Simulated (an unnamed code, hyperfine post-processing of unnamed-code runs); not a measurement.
# Reading the 31P spectrum of Li3MnPCO7

Calculated values: DFT, r2SCAN, plane-wave PAW, default files (PAW set soft_2), collinear spin, scalar-relativistic (unnamed code), contact and point-dipole shifts scaled to 298 K with Θ = 0 K (a pure Curie law); spin-only moments, above the ordering temperature.

```
Mn P O C Li
1.0
     5.02059    0.00000    0.00000
     0.00000    6.58088    0.00000
    -0.98506    0.00000    8.58134
Mn P O C Li
2 2 14 2 6
Cartesian
  0.7668 4.9357 5.6502
  3.2687 1.6452 2.9311
  0.6216 1.6452 5.0861
  3.4139 4.9357 3.4952
  1.1498 4.9357 8.0560
  4.0920 1.6452 4.9439
  0.3522 4.9357 0.8378
  3.6833 1.6452 7.7435
  -0.0565 4.9357 3.6375
  2.9666 6.1489 2.6404
  2.9666 3.7224 2.6404
  1.0689 0.4320 5.9409
  2.8008 4.9357 4.8983
  1.0689 2.8584 5.9409
  -0.1044 1.6452 1.3978
  1.2347 1.6452 3.6831
  2.8858 1.6452 0.5253
  4.1400 4.9357 7.1836
  -0.1147 4.9357 8.2350
  4.1502 1.6452 0.3463
  3.1569 3.1522 6.2804
  0.8786 3.4287 2.3009
  0.6482 1.6452 7.6929
  3.3874 4.9357 0.8884
  0.8786 6.4426 2.3009
  3.1569 0.1382 6.2804
```

31P MAS at 4.7 T (81.1 MHz), 30 kHz, 298 K; contact and dipolar shift alone, no orbital or quadrupolar part; lines under 1.5 % of the strongest are left out. NMR lines, with heights relative to the strongest:

| position (ppm) | intensity |
| --- | --- |
| 15242.1 | 3.7 |
| 15612.0 | 18 |
| 15982.0 | 46 |
| 16352.0 | 100 |
| 16722.0 | 89 |
| 17092.0 | 100 |
| 17462.0 | 46 |
| 17832.0 | 17 |
| 18202.0 | 3.6 |

**Question.** Which lines are isotropic ones rather than spinning sidebands, and which P atoms give them?

Sidebands are spaced by 370 ppm (the spinning rate over the resonance of 81.1 MHz). An isotropic line need not be the tallest: it is the area-weighted centre of its own family of sidebands, and the one that stays put when the rate is changed. Isotropic shifts: 16722 ppm for atom 3 and the 1 atom equivalent to it (4 Mn through links of 117° (1) and 131 to 134° (3)), reduced anisotropy -1125 ppm.

Measured cost: 1.8 min on 4 threads of Arm Neoverse V1, shared host (unnamed code, SCF and fields at the nuclei, r2SCAN, spin-polarised, Li3MnPCO7, 26 atoms, k-mesh 5×4×3, cutoff 500 eV).

[Logs are printed without paths, hosts, clocks, repeated set-up lines and the standing remarks that a program may print on its own settings, such as how far it seeks lower states.]

[Hosts, paths, dates, database ids (printed as entryN), source tags and the programs' standing remarks are cut or masked in the printed files.]
